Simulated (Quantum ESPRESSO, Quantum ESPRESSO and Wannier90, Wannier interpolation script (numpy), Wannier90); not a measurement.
## AlIr: Hall response under strain

How sensitive is the Hall response of AlIr to the lattice?

Main program and level: Quantum ESPRESSO and Wannier90; PBE, plane waves, spinors with spin–orbit coupling; Wannier interpolation.

## 1. The starting structure

The structure is cubic, space group Pm-3m (No. 221). The conventional cell has a = 2.995 Å, b = 2.995 Å, c = 2.995 Å, α = 90.00°, β = 90.00°, γ = 90.00°. Al has 8 Ir at 2.59 Å nearest. Nearest to Ir lie 8 Al at 2.59 Å. Farther neighbours are not listed.

The cell is taken from the Materials Project. The cell comes from a database of computed structures and need not be a phase that has been made.

## 2. Self-consistent run, Quantum ESPRESSO

A spin Hall current needs spin–orbit coupling here, so the states are spinors from the start. The run fixes the density and the energy scale for the windows of the Wannier step.

Input file scf.in:

```
&control
  calculation = 'scf', prefix = 'w', outdir = './tmp', pseudo_dir = './pseudo'
/
&system
  ibrav = 0, nat = 2, ntyp = 2
  ecutwfc = 58
  occupations = 'smearing', smearing = 'fd', degauss = 0.003675
  nbnd = 37
  noncolin = .true., lspinorb = .true.
/
&electrons
  conv_thr = 1e-09, mixing_beta = 0.4, mixing_mode = 'plain', electron_maxstep = 100
/
CELL_PARAMETERS angstrom
 2.99455485 0.00000000 0.00000000
 0.00000000 2.99455485 0.00000000
 0.00000000 0.00000000 2.99455485
ATOMIC_SPECIES
 Al 1.0 Al.upf
 Ir 1.0 Ir.upf
ATOMIC_POSITIONS crystal
 Al 0.00000000 0.00000000 0.00000000
 Ir 0.50000000 0.50000000 0.50000000
K_POINTS automatic
 7 7 7 0 0 0
```

Started as:

```sh
$ OMP_NUM_THREADS=1 mpirun -n 4 pw.x -nk 4 -in scf.in > scf.out
```

Log:

```text
[excerpt: banner, timings and solver notes left out]
Program PWSCF v.7.5 starts
     bravais-lattice index     =            0
     lattice parameter (alat)  =       5.6589  a.u.
     unit-cell volume          =     181.2147 (a.u.)^3
     number of atoms/cell      =            2
     number of atomic types    =            2
     number of electrons       =        20.00
     number of Kohn-Sham states=           37
[...]
Called by electrons:
     Called by c_bands:
     Called by *egterg:
     Called by h_psi:
                                        0.00s GPU  (     243 calls)
     General routines
     Parallel routines
=------------------------------------------------------------------------------=
   JOB DONE.
=------------------------------------------------------------------------------=
=------------------------------------------------------------------------------=
   JOB DONE.
=------------------------------------------------------------------------------=
[key lines of the parts left out:]
!    total energy              =    -235.48376199 Ry
the Fermi energy is    19.0746 ev
convergence has been achieved in  10 iterations
```

Elapsed: 8.9 s, on 4 MPI ranks of Arm Neoverse V2, shared host; 35 s of CPU time.

Read from the output:

```yaml
fermi_energy: 19.07 eV
```

The run, held to time reversal, converged; its Fermi energy lies at 19.07 eV on this program's zero.

## 3. States on the Wannier mesh

This interface needs every point of a uniform mesh, without symmetry, and many empty states for the outer window.

Input file nscf.in:

```
&control
  calculation = 'nscf', prefix = 'w', outdir = './tmp', pseudo_dir = './pseudo', verbosity = 'low'
/
&system
  ibrav = 0, nat = 2, ntyp = 2
  ecutwfc = 58
  occupations = 'smearing', smearing = 'fd', degauss = 0.003675
  nbnd = 62
  noncolin = .true., lspinorb = .true.
  nosym = .true., noinv = .true.
/
&electrons
  conv_thr = 1e-09, mixing_beta = 0.4, mixing_mode = 'plain', electron_maxstep = 100, diago_full_acc = .true.
/
CELL_PARAMETERS angstrom
 2.99455485 0.00000000 0.00000000
 0.00000000 2.99455485 0.00000000
 0.00000000 0.00000000 2.99455485
ATOMIC_SPECIES
 Al 1.0 Al.upf
 Ir 1.0 Ir.upf
ATOMIC_POSITIONS crystal
 Al 0.00000000 0.00000000 0.00000000
 Ir 0.50000000 0.50000000 0.50000000
K_POINTS crystal
125
 0.0000000000 0.0000000000 0.0000000000 0.00800000
 0.0000000000 0.0000000000 0.2000000000 0.00800000
 0.0000000000 0.0000000000 0.4000000000 0.00800000
 ... (the rest of the uniform mesh)
```

Started as:

```sh
$ OMP_NUM_THREADS=1 mpirun -n 4 pw.x -nk 4 -in nscf.in > nscf.out
```

Log:

```text
[excerpt: banner, timings and solver notes left out]
[banner, memory and clock lines left out]
     bravais-lattice index     =            0
     lattice parameter (alat)  =       5.6589  a.u.
     unit-cell volume          =     181.2147 (a.u.)^3
     number of atoms/cell      =            2
     number of atomic types    =            2
     number of electrons       =        20.00
     number of Kohn-Sham states=           62
     kinetic-energy cutoff     =      58.0000  Ry
     charge density cutoff     =     232.0000  Ry
[...]
Dense  grid:    10827 G-vectors     FFT dimensions: (  27,  27,  27)
     The potential is recalculated from file :
     ./tmp/w.save/charge-density
     Starting wfcs are   28 randomized atomic wfcs +   34 random wfcs
     Band Structure Calculation
     End of band structure calculation
     Number of k-points >= 100: set verbosity='high' to print the bands.
     the Fermi energy is    18.7781 ev
     (compare with:    19.0746 eV, computed in scf)
     XML data file, pseudopotentials, collected wavefunctions
                                        0.00s GPU  (    1728 calls)
                                        0.00s GPU  (    1728 calls)
```

Elapsed: 1.8 min, on 4 MPI ranks.

## 4. The interface to Wannier90

Overlaps between neighbouring points give spreads and the position operator; the spin matrices serve the spin current.

Input file pw2wan.in:

```
&inputpp
  outdir = './tmp', prefix = 'w', seedname = 'w'
  write_mmn = .true., write_amn = .true., write_spn = .true., spn_formatted = .true.
/
```

Started as:

```sh
$ OMP_NUM_THREADS=1 mpirun -n 4 pw2wannier90.x -in pw2wan.in > pw2wannier90.out
```

Log:

```text
[excerpt: banner, timings and solver notes left out]
[banner, memory and clock lines left out]
     Reading nscf_save data
     ./tmp/w.save/
     IMPORTANT: XC functional enforced from input :
     Exchange-correlation= PBE
                           (   1   4   3   4   0   0   0)
     Any further DFT definition will be discarded
     Please, verify this is what you really want
     Reading collected, re-writing distributed wavefunctions
      Spin CASE ( non-collinear )
  Wannier mode is: standalone
  -----------------
  *** Reading nnkp
  -----------------
[...]
0.000000    0.000000    0.000000  1  1  1    1.000000
[... cut ...]
  *** Compute  A projections
  Number of local k points =      125
  AMN calculated
  ---------------
  *** Compute  M
  ---------------
  Number of local k points =      125
  MMN calculated
  ------------------
  *** Compute  Spin
  ------------------
  Number of local k points =      125
  SPIN calculated
  *** Orbital terms are not computed
  *** SHC terms are not computed
  ----------------
  *** Write bands
  ----------------
  *** Plot info is not printed
  *** Parity info is not printed
  ------------
  *** Stop pp
  ------------
     Internal routines:
     Internal routines:
```

It took 16 s on 4 MPI ranks; 62 s of CPU time.

## 5. Wannier90

The subspace is chosen for smoothness across the zone with the frozen states kept; with no localisation steps the functions are the projections of the trial orbitals on that subspace.

Input file w.win:

```
num_wann = 26
num_bands = 54
exclude_bands = 1-8
dis_win_max = 54.71
dis_froz_max = 22.07
dis_num_iter = 100
dis_conv_tol = 1e-7
dis_mix_ratio = 0.8
num_iter = 0
conv_tol = 1e-6
conv_window = 4
num_print_cycles = 50
guiding_centres = true
spinors = true
spn_formatted = true
write_u_matrices = true
begin projections
f=0.000000,0.000000,0.000000:s;p
f=0.500000,0.500000,0.500000:s;p;d
end projections
begin unit_cell_cart
ang
 2.99455485 0.00000000 0.00000000
 0.00000000 2.99455485 0.00000000
 0.00000000 0.00000000 2.99455485
end unit_cell_cart
begin atoms_frac
Al 0.00000000 0.00000000 0.00000000
Ir 0.50000000 0.50000000 0.50000000
end atoms_frac
mp_grid = 5 5 5
begin kpoints
 0.0000000000 0.0000000000 0.0000000000
 0.0000000000 0.0000000000 0.2000000000
 0.0000000000 0.0000000000 0.4000000000
 ... (the rest of the uniform mesh)
end kpoints
```

Started as:

```sh
$ OMP_NUM_THREADS=1 mpirun -n 4 wannier90.x w > wannier90.out
```

Log:

```text
[excerpt: banners, tables of k-points and intermediate centres left out]
                                    SYSTEM
                                    ------
                              Lattice Vectors (Ang)
                    a_1     2.994555   0.000000   0.000000
                    a_2     0.000000   2.994555   0.000000
                    a_3     0.000000   0.000000   2.994555
                   Unit Cell Volume:      26.85325  (Ang^3)
                        Reciprocal-Space Vectors (Ang^-1)
                    b_1     2.098203   0.000000   0.000000
[...]
 All done: wannier90 exiting
```

Numbers from this step:

```
gauge-invariant spread : 22.94 Å²
diagonal spread        : 8.58e-4 Å²
off-diagonal spread    : 16.11 Å²
total spread           : 39.06 Å²
```

Interpolated by postw90 (geninterp) along a path through the zone, the model misses the run's bands near the Fermi energy by 53 meV r.m.s. (298 meV at most).

## 6. Interpolation on dense meshes

The spin Berry curvature peaks sharply where spin–orbit coupling splits states near the Fermi energy, so the sum is repeated on finer meshes, and a temperature smooths the occupation step.

A script takes Wannier90's subspace and gauge as they are, with no iterations of its own, and reads the exact spin matrices. Pairs of states closer than 0.02 eV are damped in the spin and orbital sums (the key broadening serves the optics alone). Meshes are rounded to multiples of the Wannier mesh, and the results are averaged over the point group, which imposes its zeros and equalities. 

Input file berry.in:

```
seed = w
model = wannier90
reduce_mesh = true
fermi_energy = 19.07462
temperature = 300
threads = 4
electrons = 12
meshes = 35 35 35  70 70 70  105 105 105
outer_window = 6.55 54.71
frozen_window = 6.55 22.07
broadening = 0.1
```

Started as:

```sh
$ python berry.py berry.in
```

Log:

```text
Wannier interpolation of Berry-phase quantities

 bands 54, functions 26, k-points 125 (5 5 5), neighbours 6
 states in the outer window: 48 to 52; frozen: 12 to 16
 subspace: Omega_I = 22.9437 A^2 [...]; least singular value of the projections 1.78e-01; [...]; share on the trial orbitals 0.9754
 total spread 39.0554 A^2
   n      centre (A)                     spread (A^2)
   1    0.0000    0.0000    0.0000     1.4806
   2    0.0000    0.0000    0.0000     1.4806
   3    0.0000    0.0000    0.0000     1.5121
   4    0.0000    0.0000    0.0000     1.5121
   5    0.0000    0.0000    0.0000     1.5121
   6    0.0000    0.0000    0.0000     1.5121
[...]
sums are averaged over 96 operations of the point group (48 with time reversal)
 Fermi level of the model for 12 electrons at 300 K: 19.0911 eV (+17 meV from the typed one)
 model ready after 4 s

 anomalous Hall conductivity at the Fermi level (S/cm)
   mesh            T = 0: yz          zx          xy    |  T: yz          zx          xy       seconds   points summed
   35   35   35          0.0         0.0         0.0  |         0.0         0.0         0.0      12.9     42875
   70   70   70          0.0         0.0         0.0  |         0.0         0.0         0.0       4.7     15000
  105  105  105          0.0         0.0         0.0  |         0.0         0.0         0.0      11.1     35750
 mesh 35 35 35: spin Hall z:xy x:yz y:zx     218.6     218.6     218.6; orbital    1444.9    1444.9    1444.9; Nernst   0.000   0.000   0.000
 mesh 70 70 70: spin Hall z:xy x:yz y:zx     218.7     218.7     218.7; orbital    1446.9    1446.9    1446.9; Nernst   0.000   0.000   0.000
 mesh 105 105 105: spin Hall z:xy x:yz y:zx     218.4     218.4     218.4; orbital    1447.3    1447.3    1447.3; Nernst   0.000   0.000   0.000
 largest part removed by the averaging on the shifted mesh 35 35 35 (noise of model and mesh): ahc 0, shc 1, ohc 15

 at the Fermi level, T = 300 K: states below 12.000, density of states 0.397 /eV a cell
[...]
plasma energies xx yy zz (eV):    4.013    4.013    4.013
[...]
spin Hall conductivity ((hbar/e) S/cm); rows current, columns field
   x         0.0        0.0        0.0
             0.0        0.0      218.4
             0.0     -218.4        0.0
   y         0.0        0.0     -218.4
             0.0        0.0        0.0
           218.4        0.0        0.0
   z         0.0      218.4        0.0
          -218.4        0.0        0.0
             0.0        0.0        0.0
 orbital (atom-centred) Hall conductivity ((hbar/e) S/cm); rows current, columns field
   x         0.0        0.0        0.0
             0.0        0.0     1447.3
             0.0    -1447.3        0.0
   y         0.0        0.0    -1447.3
             0.0        0.0        0.0
          1447.3        0.0        0.0
   z         0.0     1447.3        0.0
         -1447.3        0.0        0.0
             0.0        0.0        0.0
[...]
done after 33 s
```

Wall time 33 s (4 threads); peak memory 0.38 GiB.

The model misses the run's bands near the Fermi energy by more than 50 meV r.m.s. or 400 meV, so its sums are not taken as properties.

This step gave:

```
least singular value of the projections            : 0.1779
miss along the path near the Fermi energy, r.m.s.  : 0.053 eV
miss along the path near the Fermi energy, largest : 0.2984 eV
```

## 7. SCF on spinors, Quantum ESPRESSO

The cell is changed (volume strain -0.080, counted from the unstrained cell), and the chain is run anew.

The cell differs from the one that the last finished run ended in (a 2.995 → 2.912 Å, b 2.995 → 2.912 Å, c 2.995 → 2.912 Å).

scf.in: that of step 2 with these lines changed.

```diff
@@ -14,5 +14,5 @@
 CELL_PARAMETERS angstrom
- 2.99455485 0.00000000 0.00000000
- 0.00000000 2.99455485 0.00000000
- 0.00000000 0.00000000 2.99455485
+ 2.91247059 0.00000000 0.00000000
+ 0.00000000 2.91247059 0.00000000
+ 0.00000000 0.00000000 2.91247059
 ATOMIC_SPECIES
```

Started as:

```sh
$ OMP_NUM_THREADS=1 mpirun -n 4 pw.x -nk 4 -in scf.in > scf.out
```

Log:

```text
[excerpt: banner, timings and solver notes left out]
[banner, memory and clock lines left out]
     bravais-lattice index     =            0
     lattice parameter (alat)  =       5.5038  a.u.
     unit-cell volume          =     166.7175 (a.u.)^3
     number of atoms/cell      =            2
     number of atomic types    =            2
     number of electrons       =        20.00
     number of Kohn-Sham states=           37
[...]
The total energy is F=E-TS. E is the sum of the following terms:
     one-electron contribution =     -65.31345567 Ry
     hartree contribution      =      44.73432665 Ry
     xc contribution           =     -46.40138723 Ry
     ewald contribution        =    -168.48665941 Ry
     convergence has been achieved in   8 iterations
     XML data file, charge density, pseudopotentials, collected wavefunctions
                                        0.00s GPU  (     210 calls)
                                        0.00s GPU  (     210 calls)
[key lines of the parts left out:]
!    total energy              =    -235.46745296 Ry
the Fermi energy is    21.1216 ev
```

It took 7.3 s on 4 MPI ranks.

Numbers from this step:

| Property | Result |
| --- | --- |
| Fermi energy | 21.12 eV |

The run, held to time reversal, converged; its Fermi energy lies at 21.12 eV on this program's zero.

[end of part 1 of 2]

[Logs and program files are shortened in this print: banners, set-up blocks, solver, clock and traceback lines can be left out without a mark of their own.]

[Logs are printed without paths, hosts, clocks, repeated set-up lines and the standing remarks that a program may print on its own settings, such as how far it seeks lower states.]

[Hosts, paths, dates, database ids (printed as entryN), source tags and the programs' standing remarks are cut or masked in the printed files.]

[Where a cell is said to come from a database of computed structures, the database is the Materials Project.]

[Lattice constants of own cells that a recipe calls measured were typed without a cited source.]
